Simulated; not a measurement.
# The antisite La_Li in LiLaO2 (P2_1/c) at charge +2

How does the lattice of LiLaO2 (P2_1/c) respond to La_Li at charge +2, and which states lie at the filling edge? The model is a cell of 64 host atoms with 1 Li taken out and 1 La put in.

Method: plane-wave PAW DFT, PBEsol; relaxation and single points of a defect supercell at fixed charge in a uniform background.

### Step 1. Starting point

The cell holds 64 atoms: 15 Li, 17 La and 32 O. Its edges and angles: a = 10.981 Å, b = 9.563 Å, c = 10.981 Å, α = 111.2°, β = 111.8°, γ = 111.1°. It derives from LiLaO2 (space group P2_1/c). Nearest the centre at fractional (0.664, 0.676, 0.653): La12 at 0.00 Å, O52 at 1.91 Å, O56 at 1.99 Å, O44 at 2.13 Å, O40 at 2.13 Å, La32 at 2.75 Å, O57 at 2.87 Å, La28 at 2.95 Å. The cell carries charge +2.

The host's dielectric constants go in as inputs: (4.50, 4.58, 4.51) for the electrons alone, principal values (19.87, 20.07, 24.42) with the ions, from a response run on this crystal (DFPT, PBEsol) at that run's own cell.

The cell's shortest repeat is 9.6 Å.

### Step 2. Relaxing the atoms, PBEsol

Each atom starts 0.05 Å or so off its site in a random direction. Forces are taken at one point at (¼, ¼, ¼). The cell holds 2 electrons fewer than the neutral one, with a uniform background that keeps it neutral on the whole.

File qp2.relax/input.yaml:

```yaml
crystal:
  lattice:
    - [-7.10172383, 6.15869257, 5.67639954]
    - [4.55785073, -6.15869257, 5.72242795]
    - [7.10172383, 6.15869257, -5.67639954]
  atoms:
    - { symbol: Li, position: [0.33570452, 0.3238903, 0.34722589] }
    - { symbol: Li, position: [0.33570452, 0.8238903, 0.84722589] }
    - { symbol: Li, position: [0.83570452, 0.3238903, 0.84722589] }
    - { symbol: Li, position: [0.83570452, 0.8238903, 0.34722589] }
    - { symbol: Li, position: [0.02333559, 0.4261097, 0.26181421] }
    - { symbol: Li, position: [0.02333559, 0.9261097, 0.76181421] }
    - { symbol: Li, position: [0.52333559, 0.4261097, 0.76181421] }
    - { symbol: Li, position: [0.52333559, 0.9261097, 0.26181421] }
    - { symbol: Li, position: [0.16429548, 0.1761097, 0.65277411] }
    - { symbol: Li, position: [0.16429548, 0.6761097, 0.15277411] }
    - { symbol: Li, position: [0.66429548, 0.1761097, 0.15277411] }
    - { symbol: La, position: [0.66429548, 0.6761097, 0.65277411] }
    - { symbol: Li, position: [0.47666441, 0.0738903, 0.73818579] }
    - { symbol: Li, position: [0.47666441, 0.5738903, 0.23818579] }
    - { symbol: Li, position: [0.97666441, 0.0738903, 0.23818579] }
    - { symbol: Li, position: [0.97666441, 0.5738903, 0.73818579] }
    - { symbol: La, position: [0.31346854, 0.49787746, 0.61403179] }
    - { symbol: La, position: [0.31346854, 0.99787746, 0.11403179] }
    - { symbol: La, position: [0.81346854, 0.49787746, 0.11403179] }
    - { symbol: La, position: [0.81346854, 0.99787746, 0.61403179] }
    - { symbol: La, position: [0.11615433, 0.25212254, 0.06559107] }
    - { symbol: La, position: [0.11615433, 0.75212254, 0.56559107] }
    - { symbol: La, position: [0.61615433, 0.25212254, 0.56559107] }
    - { symbol: La, position: [0.61615433, 0.75212254, 0.06559107] }
    - { symbol: La, position: [0.18653146, 0.00212254, 0.38596821] }
    - { symbol: La, position: [0.18653146, 0.50212254, 0.88596821] }
    - { symbol: La, position: [0.68653146, 0.00212254, 0.88596821] }
    - { symbol: La, position: [0.68653146, 0.50212254, 0.38596821] }
    - { symbol: La, position: [0.38384567, 0.24787746, 0.93440893] }
    - { symbol: La, position: [0.38384567, 0.74787746, 0.43440893] }
    - { symbol: La, position: [0.88384567, 0.24787746, 0.43440893] }
    - { symbol: La, position: [0.88384567, 0.74787746, 0.93440893] }
    - { symbol: O, position: [0.12729314, 0.05250471, 0.16469353] }
    - { symbol: O, position: [0.12729314, 0.55250471, 0.66469353] }
    - { symbol: O, position: [0.62729314, 0.05250471, 0.66469353] }
    - { symbol: O, position: [0.62729314, 0.55250471, 0.16469353] }
    - { symbol: O, position: [0.11218881, 0.19749529, 0.82478842] }
    - { symbol: O, position: [0.11218881, 0.69749529, 0.32478842] }
    - { symbol: O, position: [0.61218881, 0.19749529, 0.32478842] }
    - { symbol: O, position: [0.61218881, 0.69749529, 0.82478842] }
    - { symbol: O, position: [0.37270686, 0.44749529, 0.83530647] }
    - { symbol: O, position: [0.37270686, 0.94749529, 0.33530647] }
    - { symbol: O, position: [0.87270686, 0.44749529, 0.33530647] }
    - { symbol: O, position: [0.87270686, 0.94749529, 0.83530647] }
    - { symbol: O, position: [0.38781119, 0.30250471, 0.17521158] }
    - { symbol: O, position: [0.38781119, 0.80250471, 0.67521158] }
    - { symbol: O, position: [0.88781119, 0.30250471, 0.67521158] }
    - { symbol: O, position: [0.88781119, 0.80250471, 0.17521158] }
    - { symbol: O, position: [0.08328271, 0.18499896, 0.47130777] }
    - { symbol: O, position: [0.08328271, 0.68499896, 0.97130777] }
    - { symbol: O, position: [0.58328271, 0.18499896, 0.97130777] }
    - { symbol: O, position: [0.58328271, 0.68499896, 0.47130777] }
    - { symbol: O, position: [0.28630881, 0.06500104, 0.64828375] }
    - { symbol: O, position: [0.28630881, 0.56500104, 0.14828375] }
    - { symbol: O, position: [0.78630881, 0.06500104, 0.14828375] }
    - { symbol: O, position: [0.78630881, 0.56500104, 0.64828375] }
    - { symbol: O, position: [0.41671729, 0.31500104, 0.52869223] }
    - { symbol: O, position: [0.41671729, 0.81500104, 0.02869223] }
    - { symbol: O, position: [0.91671729, 0.31500104, 0.02869223] }
    - { symbol: O, position: [0.91671729, 0.81500104, 0.52869223] }
    - { symbol: O, position: [0.21369119, 0.43499896, 0.35171625] }
    - { symbol: O, position: [0.21369119, 0.93499896, 0.85171625] }
    - { symbol: O, position: [0.71369119, 0.43499896, 0.85171625] }
    - { symbol: O, position: [0.71369119, 0.93499896, 0.35171625] }
  host:
    repeats: [1, 1, 1]
    atoms:
      - { symbol: Li, position: [0.33570452, 0.3238903, 0.34722589] }
      - { symbol: Li, position: [0.33570452, 0.8238903, 0.84722589] }
      # ... 62 more atoms of the perfect host
total_charge: 2
basis:
  ecutwfc: 420
  xc_grid: 2
hamiltonian:
  xc: pbesol
kpoints:
  mp_grid: { grid: [1, 1, 1], shift: [0.25, 0.25, 0.25] }
scf:
  occupations: { method: fixed }
  max_iter: 100
output:
  forces: true
  charged_corrections:
    epsilon: [4.5, 4.58, 4.51]
    static_epsilon: [[20.94, 0.0, 1.74], [0.0, 19.87, 0.0], [1.74, 0.0, 23.55]]
    defect_position: [0.664295, 0.67611, 0.652774]
relax:
  f_tol: 0.02
  max_steps: 80
  random_displacement: { amplitude: 0.05, seed: 1379 }
checkpoint:
  write: "../qp2.relax.run"
  compress: false
  write_wavefunctions: true
  write_every: 100000
```

Run with:

```console
> dft run input.yaml --threads 4 --pin off --max-ram 7536MiB --backend cpu --events-out ev --progress --plain --runs-dir out
```

Numbers of over 12 decimals in the logs are rounded to 6 here.

Log:

```text
[... repeated set-up lines and file paths are left out, and long positions are rounded to six places ...]
Engine: dft, aarch64-unknown-linux-gnu
Pseudopotentials: kind: paw
Pseudopotential: Li, paw, valence charge 3, recommended cutoff 420 eV (normal), Li.paw
Pseudopotential: La, paw, valence charge 11, recommended cutoff 420 eV (normal), La.paw
Pseudopotential: O, paw, valence charge 6, recommended cutoff 420 eV (normal), O.paw
Functional definition: PBEsol
  exchange = pbesol_x
  correlation = pbesol_c
Crystal: 64 atoms, lattice volume = 819.245 Å³
Basis set: ecut = 420 eV, 16015 PW (Γ), exchange–correlation on 150×128×150 points (8 copies of the dense FFT grid, shifted against one another)
Bands: 275, of which v1, the nominal top of the filled ones, is band 211 counted from 1 (210 counted from 0)
Symmetry: 1 space group operations
k-points: 1
Non-local potential: Li, projectors of the file, l = 0: 3, l = 1: 2, l = 2: 1
Non-local potential: La, projectors of the file, l = 0: 3, l = 1: 2, l = 2: 2, l = 3: 3
Non-local potential: O, projectors of the file, l = 0: 2, l = 1: 2, l = 2: 1
PAW form: soft (Blöchl's): semilocal exchange-correlation on the pseudo side does not see the compensation charge
PAW frozen core: La, regenerated for the run's functional, and the local potential with it (the file was generated under x = pbe(κ = 0.804, μ = 0.219515), c = pbe(β = 0.066725))
PAW frozen core: O, regenerated for the run's functional, and the local potential with it (the file was generated under x = pbe(κ = 0.804, μ = 0.219515), c = pbe(β = 0.066725))
PAW one-centre angular grid: Li, 110 points (default); XC on 64 Gauss nodes
PAW one-centre angular grid: La, 590 points (default); XC on 64 Gauss nodes
PAW one-centre angular grid: O, 110 points (default); XC on 64 Gauss nodes
Initial density: superposition of atomic densities (neutral atoms scaled as one to the charged cell's electrons: chi_scale 0, normalization atom), corrected by the library's trained network
Initial wavefunctions: pseudopotential atomic-orbital guess
Functional: x = pbesol(κ = 0.804, μ = 0.123457), c = pbesol(β = 0.046)
SCF iter   1: F=—  HF=-125852.720113 eV  |F-HF|=—  |Δ(HF+E_count)|=         —  Δρ=8.05e-3  dr2=5.29e-1  ethr=1.77e-3  ⟨swp⟩=4.0  Hψ=834  notcnv=0  defer=60
preconditioner: auto → Resta (q_TF=auto, 2.443 Å⁻¹)  ε∞=5.0  [insulator: Δε(μ)=3.139 eV  Ē_g=12.203 eV  n_scr=206 (ndim 8)  ℏωp=24.5 eV  f_vac=0.000  ε∞_Penn≈5.0]
SCF iter   2: F=—  HF=-125852.621684 eV  |F-HF|=—  |Δ(HF+E_count)|=   9.84e-2  Δρ=3.56e-3  dr2=7.64e-2  ethr=1.25e-4  ⟨swp⟩=3.0  Hψ=468  notcnv=0  defer=62
SCF iter   3: F=—  HF=-125852.609896 eV  |F-HF|=—  |Δ(HF+E_count)|=   1.18e-2  Δρ=1.56e-3  dr2=1.98e-2  ethr=1.81e-5  ⟨swp⟩=3.0  Hψ=409  notcnv=0  defer=62
SCF iter   4: F=—  HF=-125852.608277 eV  |F-HF|=—  |Δ(HF+E_count)|=   1.62e-3  Δρ=7.65e-4  dr2=5.10e-3  ethr=4.70e-6  ⟨swp⟩=3.0  Hψ=398  notcnv=0  defer=62
SCF iter   5: F=—  HF=-125852.607578 eV  |F-HF|=—  |Δ(HF+E_count)|=   6.99e-4  Δρ=2.40e-4  dr2=6.06e-4  ethr=1.21e-6  ⟨swp⟩=3.0  Hψ=475  notcnv=0  defer=62
SCF iter   6: F=—  HF=-125852.607511 eV  |F-HF|=—  |Δ(HF+E_count)|=   6.69e-5  Δρ=5.34e-5  dr2=3.41e-5  ethr=1.44e-7  ⟨swp⟩=2.0  Hψ=394  notcnv=0  defer=62
SCF iter   7: F=—  HF=-125852.607518 eV  |F-HF|=—  |Δ(HF+E_count)|=   6.74e-6  Δρ=4.29e-5  dr2=1.31e-5  ethr=2.37e-9  ⟨swp⟩=4.0  Hψ=912  notcnv=0
SCF iter   8: F=-125852.607516 eV  HF=-125852.607516 eV  |F-HF|=1.05e-7  |Δ(HF+E_count)|=   1.86e-6  Δρ=8.64e-6  dr2=5.81e-7  ethr=2.37e-9  ⟨swp⟩=4.0  Hψ=876  notcnv=0
SCF 1 converged in 8 iterations: F = -125852.607516 eV  dr2 = 5.81e-7
  greatest PAW one-centre occupation: 1.000 electrons in one spin orbital (limit 2), on the Li atom at site 9 (counted from 0), in its partial waves of l = 0
relax step   1: F+E_penalty+E_count = -125852.60751603 eV  Δ(F+E_penalty+E_count) = +0.000e0 eV  max|allowed force component| = 8.738e0 eV/Å  Δτ_max = 0.0000 Å  (8 SCF iters, dr2 threshold 1.00e-5 eV, accepted)
[... the SCF cycles and remarks between the steps are left out from here to the last step ...]
relax step   2: F+E_penalty+E_count = -125856.21458761 eV  Δ(F+E_penalty+E_count) = -3.607e0 eV  max|allowed force component| = 2.969e0 eV/Å  Δτ_max = 0.1949 Å  (7 SCF iters, dr2 threshold 1.00e-4 eV, accepted)
relax step   3: F+E_penalty+E_count = -125857.08561270 eV  Δ(F+E_penalty+E_count) = -8.710e-1 eV  max|allowed force component| = 4.404e-1 eV/Å  Δτ_max = 0.2000 Å  (7 SCF iters, dr2 threshold 1.00e-4 eV, accepted)
relax step   4: F+E_penalty+E_count = -125857.15625668 eV  Δ(F+E_penalty+E_count) = -7.064e-2 eV  max|allowed force component| = 3.762e-1 eV/Å  Δτ_max = 0.2000 Å  (7 SCF iters, dr2 threshold 1.21e-5 eV, accepted)
relax step   5: F+E_penalty+E_count = -125857.27249688 eV  Δ(F+E_penalty+E_count) = -1.162e-1 eV  max|allowed force component| = 1.258e-1 eV/Å  Δτ_max = 0.0501 Å  (6 SCF iters, dr2 threshold 8.85e-6 eV, accepted)
relax step   6: F+E_penalty+E_count = -125857.28675281 eV  Δ(F+E_penalty+E_count) = -1.426e-2 eV  max|allowed force component| = 6.033e-2 eV/Å  Δτ_max = 0.0284 Å  (6 SCF iters, dr2 threshold 1.77e-6 eV, accepted)
relax step   7: F+E_penalty+E_count = -125857.29864526 eV  Δ(F+E_penalty+E_count) = -1.189e-2 eV  max|allowed force component| = 5.507e-2 eV/Å  Δτ_max = 0.0466 Å  (7 SCF iters, dr2 threshold 4.07e-7 eV, accepted)
relax step   8: F+E_penalty+E_count = -125857.30935278 eV  Δ(F+E_penalty+E_count) = -1.071e-2 eV  max|allowed force component| = 9.320e-2 eV/Å  Δτ_max = 0.1078 Å  (7 SCF iters, dr2 threshold 6.98e-7 eV, accepted)
relax step   9: F+E_penalty+E_count = -125857.31764188 eV  Δ(F+E_penalty+E_count) = -8.289e-3 eV  max|allowed force component| = 4.825e-2 eV/Å  Δτ_max = 0.1049 Å  (7 SCF iters, dr2 threshold 7.24e-6 eV, accepted)
relax step  10: F+E_penalty+E_count = -125857.32117648 eV  Δ(F+E_penalty+E_count) = -3.535e-3 eV  max|allowed force component| = 1.643e-2 eV/Å  Δτ_max = 0.0275 Å  (7 SCF iters, dr2 threshold 6.24e-7 eV, accepted)
iter 1 solved again at ethr=4.36e-11 eV; its pass at ethr=3.10e-3 eV (dr2=1.84e-7 eV) is discarded
SCF iter   1: F=—  HF=-125857.321134 eV  |F-HF|=—  |Δ(HF+E_count)|=         —  Δρ=4.92e-6  dr2=1.83e-7  ethr=4.36e-11  ⟨swp⟩=1.0  Hψ=625  notcnv=0  defer=59
SCF iter   2: F=-125857.321177 eV  HF=-125857.321177 eV  |F-HF|=2.47e-9  |Δ(HF+E_count)|=   4.23e-5  Δρ=2.13e-6  dr2=4.27e-8  ethr=2.37e-11  ⟨swp⟩=2.0  Hψ=916  notcnv=0
SCF 11 converged in 2 iterations: F = -125857.321177 eV  dr2 = 4.27e-8
relax step  11: F+E_penalty+E_count = -125857.32117656 eV  Δ(F+E_penalty+E_count) = -8.193e-8 eV  max|allowed force component| = 1.639e-2 eV/Å  Δτ_max = 0.0000 Å  (2 SCF iters, accepted)
NSCF: frozen V_eff on 1 k-points
the band table was solved once a step of the walk had ended and its energy, with any forces and stress, was formed, with the checks that follow a solve (1441 applications of the Hamiltonian). They found nothing against the state; [...]
SCF converged after 2 iterations
Free energy (F): -125857.321177 eV
Harris-Foulkes:  -125857.321177 eV  (|F-HF|=2.47e-9)
Internal energy: -125857.321177 eV  (E = F + TS)
E sigma→0 (E₀):  -125857.321177 eV
Fermi energy:    9.053760 eV
--- Per-component energies (eV) ---
  E_band       = -1060.471766
  E_kinetic    = 9235.795164
  E_local      = -15926.459528  (includes V_loc(G=0)·N_el)
  E_nonlocal   = 2711.791322
  E_hartree    = 5548.548819
  E_xc         = -4877.479921
  E_vxc        = -5747.885518  (∫ρ·V_xc dr)
  E_paw        = -95763.445626  (= ΣΔE_a)
  E_vpaw       = -2430.888188  (= ΣTr[D̂ρ^β])
  E_aug_tail   = 0.077393  (compensation charges beyond the density's cutoff)
  E_ewald      = -26790.159672
  E_core_change = 4.010874  (= ΣΔE_core)
  E_smearing   = -0.000000  (= −TS)
  E_closure    = 0.000000  (closes the sum)
  E_deformation_potential = 42.538664  (in the stress; not in F)
  Σ components = -125857.321177   (vs F -125857.321177, Δ=0.00e0)
--- Forces (eV/Å), atoms counted from 1 ---
  atom   1  Li     0.00000604     0.00195820     0.00155959
  atom   2  Li    -0.00260451    -0.00390171    -0.00230457
  [... 9 atoms left out ...]
  atom  12  La     0.01639015    -0.00036333    -0.00402546
  [... 14 atoms left out ...]
  atom  27  La     0.00731090     0.00999628    -0.00450790
  atom  28  La    -0.01617186    -0.00217487     0.00474404
  [... 3 atoms left out ...]
  atom  32  La     0.00443153    -0.00169111     0.00061210
  [... 7 atoms left out ...]
  atom  40  O      0.00776519    -0.00098971    -0.00385793
  [... 3 atoms left out ...]
  atom  44  O     -0.01367125     0.00075678    -0.00592696
  [... 7 atoms left out ...]
  atom  52  O     -0.00593445     0.01307317    -0.00172837
  [... 3 atoms left out ...]
  atom  56  O     -0.00474403    -0.00095911     0.00582902
  atom  57  O     -0.00311875     0.00474507     0.00270386
  [... 7 atoms left out ...]
  max |Σ_I F_I| component: 2.64e-5 eV/Å
--- Charged-cell corrections in eV (Makov–Payne, q = +2.000 e, ε = [[20.940, 0.000, 1.740], [0.000, 19.870, 0.000], [1.740, 0.000, 23.550]]) ---
  F (periodic)     = -125857.321177  (uncorrected; the corrections below are reported, never added to it)
  E_corr1          = +0.413392  (monopole, q²α_M/2ε̄L, of the cell on which ε is isotropic)
  F Makov-Payne    = -125856.907784  (F + E_corr1; no measured alignment; for a localised charge, not one spread in a band: unchecked)
  no potential alignment in this run, which stands beside a crystal: run the host's input off dft write-host-input, and read the two finished runs by dft place-levels (neither reads a slab, a wire or a sheet, whose cell leaves a vacuum)
--- Band table (eV) ---
  k-point 0: bands = ["-33.5355", "-33.4346", "-33.4094", "-33.3780", [... 267 left out ...] "14.5550", "14.5626", "14.5690", "14.5800"]
--- Relaxed structure (11 steps of the walk, 11 accepted, 0 SCFs on fresh bases) ---
  F+E_penalty+E_count = -125857.32117656 eV   max|allowed force component| = 1.639e-2 eV/Å
  atoms:
    - { symbol: Li, position: [0.308246, 0.296121, 0.335170] }
    - { symbol: Li, position: [0.335299, 0.829091, 0.847959] }
    [... 9 atoms left out ...]
    - { symbol: La, position: [0.615903, 0.627385, 0.621426] }
    [... 14 atoms left out ...]
    - { symbol: La, position: [0.692980, 0.019232, 0.899860] }
    - { symbol: La, position: [0.692222, 0.489796, 0.362560] }
    [... 3 atoms left out ...]
    - { symbol: La, position: [0.895359, 0.752646, 0.950574] }
    [... 7 atoms left out ...]
    - { symbol: O, position: [0.607214, 0.712069, 0.838092] }
    [... 3 atoms left out ...]
    - { symbol: O, position: [0.867365, 0.936705, 0.830633] }
    [... 7 atoms left out ...]
    - { symbol: O, position: [0.585659, 0.704061, 0.450541] }
    [... 3 atoms left out ...]
    - { symbol: O, position: [0.790748, 0.555502, 0.637080] }
    - { symbol: O, position: [0.426799, 0.325091, 0.532003] }
    [... 7 atoms left out ...]
```

It took 2 min on 4 threads of Arm Neoverse V1, shared host; peak memory 1.6 GiB.

Step by step:

```
step  energy less that of the first step (eV)  largest force component (eV/Å)
   1                                   0.0000                          8.7384
   2                                  -3.6071                          2.9693
   3                                  -4.4781                          0.4404
   4                                  -4.5487                          0.3762
   5                                  -4.6650                          0.1258
   6                                  -4.6792                          0.0603
   7                                  -4.6911                          0.0551
   8                                  -4.7018                          0.0932
   9                                  -4.7101                          0.0482
  10                                  -4.7137                          0.0164
  11                                  -4.7137                          0.0164
```

The atoms that moved most (Å, from the sites as typed, ahead of the random displacement, the mean shift of all atoms taken out):

```
atom      dx      dy      dz  length
Li11  -0.169  -0.026  -0.553   0.579
 Li7  -0.114   0.051  -0.419   0.437
La12  -0.101  -0.190  -0.377   0.434
 O52  -0.077  -0.229   0.239   0.340
La28  -0.263  -0.032   0.093   0.280
 Li1  -0.017  -0.071  -0.248   0.258
 O40   0.196  -0.037  -0.022   0.201
La17   0.149  -0.057  -0.087   0.182
```

The largest force component ends at 0.0164 eV/Å, within the tolerance of 0.02 eV/Å. The energy fell by 4.71 eV, counted from the randomly displaced start.

Neighbours of La12 at the end:

```
atom  distance (Å)
 O52         2.209
 O56         2.232
 O40         2.270
 O57         2.396
 O44         2.478
 Li1         2.920
La32         3.147
La17         3.218
La28         3.220
```

(Continued in part 2 of 2.)

[Logs are printed without paths, hosts, clocks, repeated set-up lines and the standing remarks that a program may print on its own settings, such as how far it seeks lower states.]

[Hosts, paths, dates, database ids (printed as entryN), source tags and the programs' standing remarks are cut or masked in the printed files.]

[A defect's name tells the site on which it was built; relaxed atoms can leave that site.]

[For some hosts the program warned that the k-mesh of the response run may be too coarse for force constants and the static dielectric constant; such warnings are not shown here.]
